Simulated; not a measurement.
The compound is NaCoO2 (R-3m).

```
Na Co O
1.0
     2.29228    4.32971    2.29228
     2.29228    2.29228    4.32971
     4.32971    2.29228    2.29228
Na Co O
1 1 2
Direct
  0.00000 0.00000 0.00000
  0.50000 0.50000 0.50000
  0.23059 0.23059 0.23059
  0.76941 0.76941 0.76941
```

The cell and positions are those that the Materials Project relaxed with its own functionals (PBE, PBE+U or r2SCAN), kept fixed. The program's search for lower electronic states was switched off, so nothing shows that the state found is the lowest. PAW set soft_2, made with PBE.

A constrained-RPA run (non-magnetic LDA; Co eg, bands c1 to c2, 6×6×6 mesh, medium accuracy) builds 2 functions on bands 1.1 eV wide, with 0.0 electrons in the window. The bare on-site interaction is 16.0 eV and the bare J 0.71 eV.

**Question.** Estimate U, U′ and J.

On the Co eg shell, U = 2.16 eV (13 % of the bare value), U′ = 1.36 eV, J = 0.40 eV.

The parent state is non-magnetic and the interaction static (zero frequency); U depends on the window and the orbitals, so it belongs to this model alone.

The run (SCF and constrained RPA, LDA, NaCoO2, 4 atoms, k-mesh 10×10×10, cutoff 420 eV, screening k-mesh 6×6×6) took 3.9 min on 4 threads of Arm Neoverse V2, shared host.

[Paths, hosts, dates, memory and timing lines, banners, echoed tables and standing remarks are left out of the program output.]

[Logs are printed without paths, hosts, clocks, repeated set-up lines and the standing remarks that a program may print on its own settings, such as how far it seeks lower states.]

[Runs of the session that timed out or met a known fault of the program may be left out.]

[Hosts, paths, dates, database ids (printed as entryN), source tags and the programs' standing remarks are cut or masked in the printed files.]
